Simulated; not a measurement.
# The complex V_K-H in KF (Fm-3m) at charge 0, part 2 of 2

Wanted: the geometry of V_K-H at charge 0 in KF (Fm-3m), and the states that it brings. We take a cell of 54 host atoms with 1 K taken out and 1 H put in.

Plane-wave PAW DFT, PBEsol; relaxation and single points of a defect supercell.

So far. Step 2 (Relaxing the atoms, PBEsol): Among the atoms that came to bonding distance: F46–H54 1.16 Å (from 3.13).

### Step 3. Single point

Level of this step: plane-wave PAW DFT, PBEsol; single point of a neutral defect supercell on the structure relaxed with PBEsol; PAW set soft_1.

Defect states can disperse in a cell of this size, so the energy is taken again at a 2×2×2 shifted mesh, on the relaxed structure. This run also reports how far each state near the gap is spread.

The sampling is now a 2×2×2 shifted mesh.

q0.point/input.yaml reads:

```yaml
crystal:
  checkpoint: "../q0.relax.run"
  host: checkpoint
basis:
  ecutwfc: 420
  xc_grid: 2
hamiltonian:
  xc: pbesol
  pseudopotentials: { kind: paw, paw: { folder: soft_1 }, xc_functional: pbe }
kpoints:
  mp_grid: { grid: [2, 2, 2], shift: [0.5, 0.5, 0.5] }
scf:
  occupations: { method: fermi_dirac, width: 0.01 }
  max_iter: 80
output:
  forces: true
  eigenvalues: true
  charged_corrections:
    epsilon: 2.02
    static_epsilon: 6.21
    defect_position: [0.666667, 0.666667, 0.333333]
  eigenstates: { localisation: true }
  populations: true
  band_densities: [{ bands: [v1, v1] }, { bands: [c1, c1] }]
  write_density: true
  write_potential: true
  volumetric_format: npy
checkpoint:
  read: "../q0.relax.run"
  write: "../q0.point.run"
  compress: false
  write_wavefunctions: false
  write_every: 100000
```

On the command line:

```sh
$ dft run input.yaml --threads 4 --pin off --max-ram 7536MiB --backend cpu --events-out ev --progress --plain --runs-dir out
```

Numbers of over 12 decimals in the logs are rounded to 6 here.

The log of the run:

```text
[...]
crystal.checkpoint: the structure is that of <dir>, a `relax` run, at its step 19: its result, under pbesol at a charge of 0 e; 54 atoms read, 0 with a starting moment; crystal.structure_sha256 for this input is
[...]
Crystal: 54 atoms, lattice volume = 1009.949 Å³
Basis set: ecut = 420 eV, 19795 PW (Γ), exchange–correlation on 160×160×160 points (8 copies of the dense FFT grid, shifted against one another)
Bands: 266, of which v1, the nominal top of the filled ones, is band 212 counted from 1 (211 counted from 0)
Symmetry: 1 space group operations
[...]
k-points: 4 of 8 (time reversal used)
[...]
Stability of the state it starts from, as read at its close in the unpolarized treatment: not read negative (Ritz values of 1 − χ₀K, real part plus size of imaginary part, from 1.0 to 1.3, by its mixing steps under no symmetry)
[...]
iter 1 solved again at ethr=3.80e-9 eV; its pass at ethr=3.10e-3 eV (dr2=1.61e-5 eV) is discarded
[...]
SCF iter   4: F=-61112.931073 eV  HF=-61112.931073 eV  |F-HF|=6.98e-8  |Δ(HF+E_count)|=   2.54e-7  Δρ=4.00e-6  dr2=8.14e-8  ethr=2.36e-11  ⟨swp⟩=12.8  Hψ=7759  notcnv=0
SCF 1 converged in 4 iterations: F = -61112.931073 eV  dr2 = 8.14e-8
[...]
SCF converged after 4 iterations
Free energy (F): -61112.931073 eV
[...]
Internal energy: -61112.931073 eV  (E = F + TS)
E sigma→0 (E₀):  -61112.931073 eV
Fermi energy:    4.501054 eV
[...]
--- Forces (eV/Å), atoms counted from 1 ---
  atom   1  K     -0.00024838    -0.00026240     0.00010083
  atom   2  F     -0.00004072    -0.00046674     0.00015841
  [... 12 atoms left out ...]
  atom  15  K     -0.00008701     0.00001350    -0.00191170
  [... 12 atoms left out ...]
  atom  28  F     -0.00069008    -0.00353014    -0.00068219
  [... 3 atoms left out ...]
  atom  32  F     -0.00020376    -0.00001340    -0.00045367
  [... 1 atom left out ...]
  atom  34  F      0.00125722     0.00047984    -0.00044716
  [... 2 atoms left out ...]
  atom  37  K     -0.00000465    -0.00159030     0.00011477
  [... 1 atom left out ...]
  atom  39  K     -0.00074166     0.00007426    -0.00016197
  [... 4 atoms left out ...]
  atom  44  F     -0.00106373     0.00016868    -0.00047232
  [... 1 atom left out ...]
  atom  46  F      0.00089709    -0.00679119    -0.00270598
  [... 3 atoms left out ...]
  atom  50  F      0.00008906     0.00037608     0.00077505
  [... 3 atoms left out ...]
  atom  54  H     -0.00040246     0.00822055     0.00638325
  max |Σ_I F_I| component: 1.83e-5 eV/Å
--- Band table (eV) ---
[...]
[... further k-points left out ...]
--- Löwdin populations: 54 sites ---
  site symbol       q [e]
     0      K      8.1442
     1      F      7.7739
  [... 12 atoms left out ...]
    14      K      8.1372
  [... 12 atoms left out ...]
    27      F      7.5881
  [... 3 atoms left out ...]
    31      F      7.7795
  [... 1 atom left out ...]
    33      F      7.7795
  [... 2 atoms left out ...]
    36      K      8.1391
  [... 1 atom left out ...]
    38      K      8.1410
  [... 4 atoms left out ...]
    43      F      7.7795
  [... 1 atom left out ...]
    45      F      7.5911
  [... 3 atoms left out ...]
    49      F      7.7795
  [... 3 atoms left out ...]
    53      H      0.5655
  spilling = 0.005189 (of n_electrons = 424.000000)
--- Band densities, each state counted as filled ---
  window                                       electrons  max residual (eV)  cut levels
  bands: [v1, v1]                               2.000000             2.2e-9           0
  bands: [c1, c1]                               2.000000             3.9e-5           0
```

Run time: 77 s. Hardware: 4 threads of Arm Neoverse V1, shared host; peak memory 4.6 GiB; 4.8 min of CPU time.

Under PBEsol at a 2×2×2 shifted mesh the largest force component on this structure is 0.01 eV/Å.

From eigenstates.tsv, first k-point; energies on the run's zero. The participation number counts the atoms that a state is spread over, of 54; bands count from 0.

```tsv
spin	band	energy (eV)	occupation	participation	largest share on	share
both	206	1.365	2.00	4.5	F32	0.39
both	207	1.380	2.00	5.0	F44	0.31
both	208	1.387	2.00	4.5	F44	0.33
both	209	1.450	2.00	3.6	F44	0.37
both	210	1.479	2.00	2.7	F32	0.43
both	211	1.506	2.00	4.5	F44	0.30
both	212	7.484	0.00	49.4	K29	0.04
both	213	8.694	0.00	32.3	K29	0.06
both	214	9.142	0.00	35.5	K29	0.06
both	215	9.319	0.00	43.8	K11	0.04
both	216	9.494	0.00	43.5	K47	0.05
```

Under PBEsol at the first k-point of a 2×2×2 shifted mesh, the highest filled state is spread over 5 of 54 atoms, and the lowest empty one, 5.98 eV above it, is spread over 49 of 54 atoms.

Löwdin populations of the atoms near the centre, and their excess over far atoms of the same element, which can also hold differences between inequivalent host sites (the log counts sites from 0):

```tsv
atom	distance from the centre (Å)	electrons	excess
H54	1.56	0.565	-
F46	2.03	7.591	-0.183
F28	2.04	7.588	-0.186
F50	2.85	7.779	0.005
F32	2.89	7.779	0.005
F34	2.89	7.780	0.005
F44	2.90	7.780	0.005
K37	3.58	8.139	-0.004
```

Smooth density of the highest filled band in the bc plane at fractional x = 0.667, through the centre, with atoms of K and H within 0.45 Å of it.

Ten steps, logarithmic in the rise over the least value, from '0' (-0.63 × 1e-3 Å⁻³) to '9' (1.73 × 1e-3 Å⁻³), each cell a mean:
```
99877777777777777777777777777777
78877777777777777777777777777777
77777777777777777777777777777777
77777777777777777777777777777777
77777777777777777777777777777777
77777777777777777777777777777777
77777777777777777777787777777777
77777777777777777777777777777777
77777777777777777777777777777777
77777777777777777777777777777777
77777777777777777777777777747777
77777777777777777777788887095777
77777777777777777777788998837777
77777777777777777777778999987777
77777777777777777777777889887777
77777777787777788777777777777777
77777777787777788887777777777777
77777777777777789998777778888777
77777777777777778999877788888877
77777777777777765899877888798877
77777777777777597778877888988777
77777777777777767777777788887777
77777777777777777777777777777788
87777777777777777777777777777788
```
Columns run along b (11.3 Å), rows up along c (11.3 Å). Atoms in or near the plane, at fractional coordinates: K at (0.98, 0.02), K at (0.99, 0.33), K at (0.00, 0.67), K at (0.33, 0.00), K at (0.33, 0.33), K at (0.30, 0.70), K at (0.67, 0.01), K at (0.67, 0.67), H at (0.53, 0.47).

Smooth density of the lowest empty band in the bc plane at fractional x = 0.667, through the centre, with atoms of K and H within 0.45 Å of it.

Ten steps, logarithmic in the rise over the least value, from '_' (0.02 × 1e-2 Å⁻³) to '@' (1.95 × 1e-2 Å⁻³), each cell a mean:
```
**++..--==++====::--**##**..::==++====..--++**--__::------::..++
......--==++++++==--::----__--==++++====::..::..__::--====--::..
----====++++++++++++++==--====++++++++======--::----============
==++++++++++++++++++++++++++++++++++++==========================
==++++++++++==----==++**********++++====================------==
--==++++++==--..====--==**********++--....::--==========--..__..
--::==++++++--::**####++==********++..++**++::--========::..==++
**++::==++++++--++%%@@%%====********--++%%%%**::--======--..++**
##**----++****++--==####++::++******++--##%%##++..--======--::++
--==..::++********++--::..--++++++++++==--++**==__--========--..
--::::==++++**********++++++++**++====++++==::::::--============
======++++++**************++**##%%##++++++++++==================
==++++++++++++++++********++++**@@@@%%**++++++++++++======--====
--====++++++==--::::--==++++++++##%%%%##****++++++++====--..__..
--::--==++====::::**##++--==++++++**####******++++++====::..==++
**==..--======--::##%%%%##::==++++************++++++====--..++**
++++::::========::--**####==::++++++++****++++++++++======::::==
::::__..--========--::--==::..==++++++++++++++++++++======--::..
::..::----============--::::--====++++++++++++++============----
--------====================================================----
----============--==================----================----::--
..----======--::....::--==========--..__....--========--::......
==..::======--....++++--::========--__==++==::::--====--..::==++
**==..--======::..++****==..========..--****++..::------::..==**
```
Columns run along b (11.3 Å), rows up along c (11.3 Å). Atoms in or near the plane, at fractional coordinates: K at (0.98, 0.02), K at (0.99, 0.33), K at (0.00, 0.67), K at (0.33, 0.00), K at (0.33, 0.33), K at (0.30, 0.70), K at (0.67, 0.01), K at (0.67, 0.67), H at (0.53, 0.47).

Electrostatic potential energy in the bc plane at fractional x = 0.667, through the centre, with atoms of K and H within 0.45 Å of it. With pseudopotentials it is smooth inside the atoms' cores, unlike the true potential.

Ten even steps from '_' (-42 eV) to '@' (9 eV), each cell a mean:
```
__::++%%@@@@@@@@%%==..__..++%%@@@@@@@@##--____::**%%@@@@@@%%++::
++++##%%@@@@@@@@@@%%**====**%%@@@@@@@@@@%%**==++##%%@@@@@@@@%%##
@@%%%%@@@@@@@@@@@@@@@@%%%%%%@@@@@@@@@@@@@@@@%%%%%%@@@@@@@@@@@@@@
@@@@@@@@@@@@@@@@@@@@@@@@@@@@@@@@@@@@@@@@@@@@@@@@@@@@@@@@@@@@@@@@
@@@@@@@@@@@@%%%%%%%%@@@@@@@@@@@@@@@@@@@@@@@@@@@@@@@@@@@@@@@@@@@@
%%@@@@@@@@@@%%++----++%%@@@@@@@@@@@@%%####%%@@@@@@@@@@@@%%##**##
--**%%@@@@@@%%++..____==##@@@@@@@@@@##==::--++%%@@@@@@@@%%++::..
__::**%%@@@@@@##::____..++%%@@@@@@@@##--____..++%%@@@@@@%%++..__
____==%%@@@@@@@@##==::::++%%@@@@@@@@%%**::____::**%%@@@@@@%%++..
====++%%@@@@@@@@@@%%######%%@@@@@@@@@@@@##==--==**%%@@@@@@@@%%**
%%%%%%%%@@@@@@@@@@@@@@@@@@@@@@@@@@@@@@@@@@%%%%%%%%@@@@@@@@@@@@@@
@@@@@@@@@@@@@@@@@@@@@@@@@@@@@@%%**##@@@@@@@@@@@@@@@@@@@@@@@@@@@@
@@@@@@@@@@@@@@@@@@@@@@@@@@@@@@%%--..##@@@@@@@@@@@@@@@@@@@@@@@@@@
%%@@@@@@@@@@@@%%######%%@@@@@@@@%%**##@@@@@@@@@@@@@@@@@@%%######
==##%%@@@@@@@@%%++::::==##@@@@@@@@@@@@@@@@@@@@@@@@@@@@@@%%++::..
__::**@@@@@@@@%%++..____::##@@@@@@@@@@@@@@@@@@@@@@@@@@@@%%++..__
__..==%%@@@@@@@@%%==..____==%%@@@@@@@@@@@@@@@@@@@@@@@@@@@@%%==..
==--++%%@@@@@@@@@@%%**----++%%@@@@@@@@@@@@@@@@@@@@@@@@@@@@@@%%**
%%%%%%%%@@@@@@@@@@@@@@%%%%%%%%@@@@@@@@@@@@@@@@@@@@@@@@@@@@@@@@@@
@@@@@@@@@@@@@@@@@@@@@@@@@@@@@@@@@@@@@@@@@@@@@@@@@@@@@@@@@@@@@@@@
@@@@@@@@@@@@@@@@@@@@@@@@@@@@@@@@@@@@@@@@@@@@@@@@@@@@@@@@@@%%%%@@
##@@@@@@@@@@@@%%##**##%%@@@@@@@@@@@@%%****##%%@@@@@@@@@@%%**++++
::**%%@@@@@@@@##==....--##%%@@@@@@@@##--....==##@@@@@@@@##--____
__::##@@@@@@@@%%++______::##@@@@@@@@##--______==%%@@@@@@%%++..__
```
Columns run along b (11.3 Å; values clipped at the 3rd and 97th percentile), rows up along c (11.3 Å). Atoms in or near the plane, at fractional coordinates: K at (0.98, 0.02), K at (0.99, 0.33), K at (0.00, 0.67), K at (0.33, 0.00), K at (0.33, 0.33), K at (0.30, 0.70), K at (0.67, 0.01), K at (0.67, 0.67), H at (0.53, 0.47).

From the caveats of place-levels on the PBEsol run of this state at a 2×2×2 shifted mesh, each cut to its opening words:

- charge 0: its alignment with the host at atomic sites is doubtful: the cell is too small to show whether the defect's potential has decayed: take a larger one

### Step 4. Outcome

* charge: 0
* total moment: none, the run has no spin polarisation
* energy gained in the first finished relaxation of this state as set up: 1.83 eV, from the start as set up
* largest displacement from the places given at the start: 1.22 Å
* atoms nearest to the centre: H 1.56, F 2.03, F 2.04, F 2.85, F 2.89, F 2.89, F 2.90 Å
* highest filled state at the first k-point: spread over 5 of 54 atoms
* lowest empty state at the first k-point: 5.98 eV above it, spread over 49 of 54 atoms

What this shows: At charge 0 the cell relaxes by 1.83 eV from its start (a figure that depends in part on that start) in its first finished relaxation; after the last one (PBEsol) atoms stand up to 1.22 Å from the places given at the start; at the first k-point the highest filled state is spread over 5 of 54 atoms and the lowest empty one lies 5.98 eV above it. place-levels (PBEsol) holds charge 0 at 0 μB (lowest) and 2 μB (5.60 eV over the lowest), and puts (+1/0) at 0.00 eV (with band filling) above the valence top, with a gap of 6.15 eV. The energy fell by 1.826 eV from the randomly displaced start; against the sites as typed, H54 ends farthest off, by 1.22 Å, once the mean shift is taken out. Keep in mind: PBEsol makes the gap too small and tends to spread out bound carriers.

[Logs are printed without paths, hosts, clocks, repeated set-up lines and the standing remarks that a program may print on its own settings, such as how far it seeks lower states.]

[Hosts, paths, dates, database ids (printed as entryN), source tags and the programs' standing remarks are cut or masked in the printed files.]

[A defect's name tells the site on which it was built; relaxed atoms can leave that site.]

[For some hosts the program warned that the k-mesh of the response run may be too coarse for force constants and the static dielectric constant; such warnings are not shown here.]
